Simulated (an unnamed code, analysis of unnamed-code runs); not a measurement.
# Charge state 0 of Cr_Al in AlP (F-43m), part 2 of 2

Aim: the structure, spin and electronic states of Cr_Al in AlP (F-43m) with charge 0. The model is a cell of 128 host atoms with 1 Al taken out and 1 Cr put in.

unnamed code; plane-wave PAW DFT, PBE; relaxation and single points of a defect supercell.

So far: Set-up; Relaxation, PBE.

### Step 3. Single point on the relaxed structure

Level of this step: plane-wave PAW DFT, PBE; single point of a neutral defect supercell on the structure relaxed with PBE (unnamed code).

The relaxed structure is kept and the sampling changed to a 2×2×2 shifted mesh. This run also reports how far each state near the gap is spread, and the spin density at the nuclei.

The sampling is now a 2×2×2 shifted mesh.

File q0_M3.point/input.yaml:

```yaml
crystal:
  checkpoint: "../q0_M3.relax_smeared.run"
  host: checkpoint
basis:
  ecutwfc: 420
  xc_grid: 2
hamiltonian:
  xc: pbe
kpoints:
  mp_grid: { grid: [2, 2, 2], shift: [0.5, 0.5, 0.5] }
magnetization:
  spin_polarized: true
  initial_magnetization: 3
  spin_locking: { lock_magnetization: hard }
scf:
  occupations: { method: fermi_dirac, width: 0.01 }
  max_iter: 80
output:
  forces: true
  eigenvalues: true
  charged_corrections:
    epsilon: 8.12
    static_epsilon: 10.38
    defect_position: [0.5, 0.5, 0.5]
  eigenstates: { localisation: true }
  populations: true
  efg: {}
  band_densities: [{ bands: [v1, v1] }, { bands: [c1, c1] }]
  write_density: true
  write_potential: true
  volumetric_format: npy
checkpoint:
  read: "../q0_M3.relax_smeared.run"
  write: "../q0_M3.point.run"
  compress: false
  write_wavefunctions: false
  write_every: 100000
```

Command:

```bash
$ dft run input.yaml --threads 4 --pin off --max-ram 14131MiB --backend cpu --events-out ev --progress --plain --runs-dir out
```

Numbers of over 12 decimals in the logs are rounded to 6 here.

Output:

```text
[...]
crystal.checkpoint: the structure is that of <dir>, a `relax` run, at its step 13: its result, under pbe at a charge of 0 e; 128 atoms read, 1 with a starting moment; crystal.structure_sha256 for this input is
[...]
Crystal: 128 atoms, lattice volume = 2672.505 Å³
Basis set: ecut = 420 eV, 52201 PW (Γ), exchange–correlation on 216×216×216 points (8 copies of the dense FFT grid, shifted against one another)
Bands: 391, of which v1, the nominal top of the filled ones, is band 262 counted from 1 (261 counted from 0)
Symmetry: 1 space group operations
[...]
k-points: 4 of 8 (time reversal used)
[...]
Stability of the state it starts from, as read at its close in the collinear treatment: not read negative (Ritz values of 1 − χ₀K, real part plus size of imaginary part, from 0.59 to 1.2, by its mixing steps under no symmetry); [...]
Starting moments: Σ|m| = 3 μB on 1 of 128 sites; this step starts from the density that it was given
[...]
iter 1 solved again at ethr=2.59e-5 eV; its pass at ethr=3.10e-3 eV (dr2=1.36e-1 eV) is discarded
[...]
SCF iter   9: F=-85682.433045 eV  HF=-85682.433045 eV  |F-HF|=2.12e-8  |Δ(HF+E_count)|=   8.99e-8  Δρ=9.71e-7 (↑9.71e-7 ↓3.59e-7)  dr2=4.14e-8  dr2_m=4.88e-9  M=3.000 μB ∫|m|=3.680 μB  ethr=1.91e-11  ⟨swp⟩=19.0  Hψ=26439  notcnv=0
SCF 1 converged in 9 iterations: F = -85682.433045 eV  dr2 = 4.14e-8
[...]
SCF converged after 9 iterations
[...]
Magnetization: 3.0000 μB (263.0000 up, 260.0000 down)
Absolute magnetization: 3.6843 μB (∫|ρ↑−ρ↓|, with the PAW one-centre terms)
[...]
Per-site moments (μB) at R_I (Å): [(2.0076996691427117e-6, 0.983689), (-1.120717009585904e-5, 0.983619), (7.364808481859317e-6, 0.983477), [... 125 left out ...]
Free energy (F): -85682.433045 eV
[...]
Internal energy: -85682.432924 eV  (E = F + TS)
E sigma→0 (E₀):  -85682.432985 eV
Entropy (-TS):   -0.000120 eV (-0.001 meV/atom)
Fermi energy:    5.752480 (↑ 5.752480, ↓ 5.669439) eV
[...]
--- Forces (eV/Å), atoms counted from 1 ---
  atom   1  Al    -0.00025125    -0.00029359    -0.00024952
  atom   2  P     -0.00002776     0.00098456     0.00125681
  [... 50 atoms left out ...]
  atom  53  Al     0.02928491     0.00205600     0.00220501
  atom  54  P     -0.04346260    -0.01668297    -0.01846287
  [... 23 atoms left out ...]
  atom  78  P      0.05685835     0.03748361    -0.01400168
  atom  79  Al    -0.03374453    -0.00618036     0.00418389
  [... 4 atoms left out ...]
  atom  84  P      0.05402097    -0.01482826     0.03779500
  atom  85  Cr     0.00233090    -0.01069715    -0.01204236
  atom  86  P     -0.06193044     0.02110572     0.01880910
  [... 4 atoms left out ...]
  atom  91  Al    -0.03430625     0.00395980    -0.00522139
  [... 23 atoms left out ...]
  atom 115  Al    -0.00394815    -0.01336411     0.00889724
  [... 1 atom left out ...]
  atom 117  Al     0.02985064    -0.00542660    -0.00446257
  [... 11 atoms left out ...]
  max |Σ_I F_I| component: 6.25e-6 eV/Å
--- PAW observables at the nuclei: V_zz in 10²¹ V/m², potentials from the cell's mean, atoms counted from 1 ---
  [... 104 lines on atoms farther from the defect left out ...]
  atom  53  Al V_zz =    +0.293758   η = 0.3988   by run symmetry: allowed
            electrostatic potential = -1226.526416 V   contact ρ = 10084.360621 e/Å³   contact ρ_s (e/Å³): all electrons +0.188157, valence +0.188736
  atom  54  P  V_zz =    -1.786414   η = 0.5404   by run symmetry: allowed
[...]
atom  78  P  V_zz =    -1.855975   η = 0.4932   by run symmetry: allowed
[...]
atom  79  Al V_zz =    +0.291425   η = 0.3132   by run symmetry: allowed
[...]
atom  84  P  V_zz =    -1.796526   η = 0.4983   by run symmetry: allowed
[...]
atom  85  Cr V_zz =    +0.833131   η = 0.3859   by run symmetry: allowed
[...]
atom  86  P  V_zz =    -1.815450   η = 0.5469   by run symmetry: allowed
[...]
atom  91  Al V_zz =    +0.293693   η = 0.3253   by run symmetry: allowed
[...]
atom 115  Al V_zz =    +0.143769   η = 0.8182   by run symmetry: allowed
[...]
atom 117  Al V_zz =    +0.291793   η = 0.3537   by run symmetry: allowed
[...]
--- Band table (eV; the first three rows and the last of 8) ---
[...]
[... further k-points left out ...]
--- Löwdin populations: 128 sites ---
  site symbol       q [e]    m [muB]
     0     Al      2.6044     0.0000
     1      P      5.3366    -0.0000
  [... 50 atoms left out ...]
    52     Al      2.6222     0.0202
    53      P      5.3615    -0.0848
  [... 23 atoms left out ...]
    77      P      5.3650    -0.0807
    78     Al      2.6226     0.0206
  [... 4 atoms left out ...]
    83      P      5.3625    -0.0832
    84     Cr     13.3227     3.0520
    85      P      5.3622    -0.0833
  [... 4 atoms left out ...]
    90     Al      2.6225     0.0209
  [... 23 atoms left out ...]
   114     Al      2.6155     0.0193
  [... 1 atom left out ...]
   116     Al      2.6223     0.0203
  [... 11 atoms left out ...]
  spilling = 0.007355 (of n_electrons = 523.000000)
--- Band densities, each state counted as filled ---
  window                                       electrons  max residual (eV)  cut levels
  bands: [v1, v1]                    1.000000 + 1.000000             3.0e-4           0
  bands: [c1, c1]                    1.000000 + 1.000000             3.0e-4           0
```

Wall time 31 min (4 threads of Arm Neoverse V1, shared host); peak memory 12 GiB.

Under PBE at a 2×2×2 shifted mesh the largest force component on this structure is 0.06 eV/Å.

From eigenstates.tsv, first k-point; energies on the run's zero. The participation number counts the atoms that a state is spread over, of 128; bands count from 0.

| spin | band | energy (eV) | occupation | participation | largest share on | share |
| --- | --- | --- | --- | --- | --- | --- |
| down | 254 | 4.441 | 1.00 | 94.8 | P98 | 0.02 |
| down | 255 | 4.457 | 1.00 | 89.2 | P60 | 0.02 |
| down | 256 | 4.526 | 1.00 | 93.8 | P4 | 0.02 |
| down | 257 | 4.531 | 1.00 | 95.7 | P34 | 0.02 |
| down | 258 | 4.760 | 1.00 | 93.3 | P8 | 0.02 |
| down | 259 | 4.765 | 1.00 | 95.1 | P98 | 0.02 |
| down | 260 | 6.575 | 0.00 | 63.9 | Cr85 | 0.09 |
| down | 261 | 6.583 | 0.00 | 70.5 | Cr85 | 0.08 |
| down | 262 | 6.584 | 0.00 | 70.6 | Cr85 | 0.08 |
| down | 263 | 6.751 | 0.00 | 3.4 | Cr85 | 0.54 |
| down | 264 | 6.839 | 0.00 | 3.5 | Cr85 | 0.53 |
| up | 257 | 4.504 | 1.00 | 87.2 | Cr85 | 0.03 |
| up | 258 | 4.683 | 1.00 | 8.0 | Cr85 | 0.34 |
| up | 259 | 4.737 | 1.00 | 61.1 | Cr85 | 0.09 |
| up | 260 | 4.745 | 1.00 | 87.7 | Cr85 | 0.03 |
| up | 261 | 4.778 | 1.00 | 5.4 | Cr85 | 0.42 |
| up | 262 | 5.694 | 1.00 | 4.5 | Cr85 | 0.45 |
| up | 263 | 5.912 | 0.00 | 4.6 | Cr85 | 0.44 |
| up | 264 | 5.965 | 0.00 | 4.7 | Cr85 | 0.43 |
| up | 265 | 6.668 | 0.00 | 116.7 | Cr85 | 0.02 |
| up | 266 | 6.669 | 0.00 | 115.5 | Cr85 | 0.02 |
| up | 267 | 6.670 | 0.00 | 116.8 | Cr85 | 0.02 |

Under PBE at the first k-point of a 2×2×2 shifted mesh, the highest filled state is spin up, spread over 5 of 128 atoms, and the lowest empty one, 0.22 eV above it, is spin up, spread over 5 of 128 atoms.

Löwdin populations of the atoms near the centre, and their excess over far atoms of the same element, which can also hold differences between inequivalent host sites (the log counts sites from 0):

| atom | distance from the centre (Å) | electrons | excess |
| --- | --- | --- | --- |
| Cr85 | 0.00 | 13.323 | - |
| P84 | 2.36 | 5.363 | 0.026 |
| P54 | 2.36 | 5.361 | 0.025 |
| P78 | 2.36 | 5.365 | 0.028 |
| P86 | 2.36 | 5.362 | 0.026 |
| Al53 | 3.84 | 2.622 | 0.018 |
| Al79 | 3.84 | 2.623 | 0.018 |
| Al91 | 3.84 | 2.622 | 0.018 |

The largest moments in the atoms' spheres: Cr85 2.55, P54 -0.04, P84 -0.04, P86 -0.04, P78 -0.04, Al61 0.01 μB.

Contact couplings A = (2/3) μ0 ge μB gN μN ρs / (2S h), for each element's most abundant magnetic isotope:

| atom | isotope | distance from the centre (Å) | contact spin density (e/Å³) | A (MHz) |
| --- | --- | --- | --- | --- |
| P86 | 31P | 2.36 | -0.391 | -35.0 |
| P54 | 31P | 2.36 | -0.382 | -34.1 |
| P84 | 31P | 2.36 | -0.380 | -34.0 |
| P78 | 31P | 2.36 | -0.374 | -33.4 |
| Cr85 | 53Cr | 0.00 | -1.20 | 15.0 |
| Al91 | 27Al | 3.84 | 0.196 | 11.3 |
| Al79 | 27Al | 3.84 | 0.193 | 11.1 |
| Al117 | 27Al | 3.84 | 0.190 | 11.0 |
| Al53 | 27Al | 3.84 | 0.188 | 10.8 |
| Al61 | 27Al | 3.91 | 0.178 | 10.3 |

Spin density in the ac plane at fractional y = 0.500, through the centre, with atoms of Al and Cr within 0.45 Å of it.

Ten even steps from '0' (0.0 e/Å³) to '9' (2.6 e/Å³), each cell a mean:
```
00000000000000000000000000000000000000000000
00000000000000000000000000000000000000000000
00000000000000000000000000000000000000000000
00000000000000000000000000000000000000000000
00000000000000000000000000000000000000000000
00000000000000000000000000000000000000000000
00000000000000000000000000000000000000000000
00000000000000000000000000000000000000000000
00000000000000000000000000000000000000000000
00000000000000000000000000000000000000000000
00000000000000000000110000000000000000000000
00000000000000000000399410000000000000000000
00000000000000000000137510000000000000000000
00000000000000000000000000000000000000000000
00000000000000000000000000000000000000000000
00000000000000000000000000000000000000000000
00000000000000000000000000000000000000000000
00000000000000000000000000000000000000000000
00000000000000000000000000000000000000000000
00000000000000000000000000000000000000000000
00000000000000000000000000000000000000000000
00000000000000000000000000000000000000000000
00000000000000000000000000000000000000000000
00000000000000000000000000000000000000000000
```
Columns run along a (15.6 Å), rows up along c (15.6 Å). Atoms in or near the plane, at fractional coordinates: Al at (0.00, 0.00), Al at (0.00, 0.25), Al at (0.00, 0.50), Al at (0.00, 0.75), Al at (0.25, 0.00), Al at (0.25, 0.25), Al at (0.25, 0.50), Al at (0.25, 0.75), Al at (0.50, 0.00), Al at (0.50, 0.25), Cr at (0.50, 0.50), Al at (0.50, 0.75), Al at (0.75, 0.00), Al at (0.75, 0.25) and more.

Valence density in the ac plane at fractional y = 0.500, through the centre, with atoms of Al and Cr within 0.45 Å of it. It is the smooth field of the valence electrons, not physical close to the nuclei.

Ten steps, logarithmic in the rise over the least value, from '0' (0 e/Å³) to '9' (14 e/Å³), each cell a mean:
```
00111000110001100001100011100011000111000110
12211000001122110000011221100000112211000001
12222100001122221000001222210000012222100000
12333221001123332210011233322100112333221001
12233322111122333221111223332211112233322111
01222222110011222221100122222211001222222110
00111000110001100001100011000011000111000110
12211000001122110000011221000000112211000001
12222100000122221000011222210000112222100000
12333221001122332211111233321100112333211001
12233322111122233223554323322211112233322111
01222222210011221224799742211210001222222110
00111000111001110001479862100011000110000110
12211000001122110000013432100000112210000001
12222100000122221000011233210000112222100000
12333221001123332210011233322100112333221001
12233322111122333221111233333211112233322111
01222222110012222222100122222221001222222110
00111000110001110001100011100011000111000110
12211000001122110000011221100000112211000001
12222100000122221000001222210000012222100000
12333221001123332210011233322100112333221001
12233322111122333221111223332211112233322111
01222222110012222221100122222221001222222110
```
Columns run along a (15.6 Å), rows up along c (15.6 Å). Atoms in or near the plane, at fractional coordinates: Al at (0.00, 0.00), Al at (0.00, 0.25), Al at (0.00, 0.50), Al at (0.00, 0.75), Al at (0.25, 0.00), Al at (0.25, 0.25), Al at (0.25, 0.50), Al at (0.25, 0.75), Al at (0.50, 0.00), Al at (0.50, 0.25), Cr at (0.50, 0.50), Al at (0.50, 0.75), Al at (0.75, 0.00), Al at (0.75, 0.25) and more.

Electrostatic potential energy in the ac plane at fractional y = 0.500, through the centre, with atoms of Al and Cr within 0.45 Å of it. With pseudopotentials it is smooth inside the atoms' cores, unlike the true potential.

Ten even steps from '0' (-13 eV) to '9' (9 eV), each cell a mean:
```
32048999731320589997313204899973132048999731
53468999987544689999874346899998743468999987
87678999999876789999998767899999987678999999
87413688878874236888788741368888887413688888
36643577311356545763113665357741236643477411
41378887314413788873144137888731441378887314
32048999731320489997313205899973232048999731
43468999987544689999875446899998753468999987
87678999999976689999998767899999987678999999
87412688888875236888888742478888887413688888
36643477411357545773113565467631236643577312
41378887404422788872000037888721441478887314
32048999841320489997300004899972232058999731
43468999997534689999974336899998643468999987
87668999999876689999998766799999987678999999
87413688888874126888888620158888887413688888
36643577311356434774123663136741236643576311
41378887314413788873144137788731441378887314
32048999732320489997313204899973232048999731
53468999987534689999874346899998743368999987
87678999999876789999998767899999987678999999
87413688878874136888888741368888887413688888
36643576312356435773123664357741236643577412
41378887314413788873144137888731441378887314
```
Columns run along a (15.6 Å; values clipped at the 3rd and 97th percentile), rows up along c (15.6 Å). Atoms in or near the plane, at fractional coordinates: Al at (0.00, 0.00), Al at (0.00, 0.25), Al at (0.00, 0.50), Al at (0.00, 0.75), Al at (0.25, 0.00), Al at (0.25, 0.25), Al at (0.25, 0.50), Al at (0.25, 0.75), Al at (0.50, 0.00), Al at (0.50, 0.25), Cr at (0.50, 0.50), Al at (0.50, 0.75), Al at (0.75, 0.00), Al at (0.75, 0.25) and more.

### Step 4. Outcome

```json
{
  "charge": "0",
  "total moment": "3.00 μB, locked in the input",
  "energy gained in the first finished relaxation of this state as set up": "2.00 eV, from the randomly displaced start",
  "largest displacement from the ideal sites": "0.08 Å",
  "neighbours of Cr85": "P 2.36, P 2.36, P 2.36, P 2.36, Al 3.84, Al 3.84, Al 3.84, Al 3.84 Å",
  "move of Cr85 off its site": "0.00 Å",
  "highest filled state at the first k-point": "spin up, spread over 5 of 128 atoms",
  "lowest empty state at the first k-point": "0.22 eV above it, spin up, spread over 5 of 128 atoms",
  "largest moment in an atom's sphere": "2.55 μB on Cr85",
  "largest contact hyperfine coupling": "-35 MHz (31P, P86)"
}
```

**Reading.** At charge 0 the cell relaxes by 2.00 eV from its start (a figure that depends in part on that start) in its first finished relaxation; after the last one (PBE) atoms stand up to 0.08 Å from the ideal sites; at the first k-point the highest filled state is spread over 5 of 128 atoms and the lowest empty one lies 0.22 eV above it. place-levels (PBE) holds charge 0 at 3 μB. The energy fell by 1.996 eV from the randomly displaced start; against the sites as typed, P86 ends farthest off, by 0.08 Å. Limits: PBE makes the gap too small and tends to spread out bound carriers.

[Logs are printed without paths, hosts, clocks, repeated set-up lines and the standing remarks that a program may print on its own settings, such as how far it seeks lower states.]

[Hosts, paths, dates, database ids (printed as entryN), source tags and the programs' standing remarks are cut or masked in the printed files.]

[A defect's name tells the site on which it was built; relaxed atoms can leave that site.]

[For some hosts the program warned that the k-mesh of the response run may be too coarse for force constants and the static dielectric constant; such warnings are not shown here.]
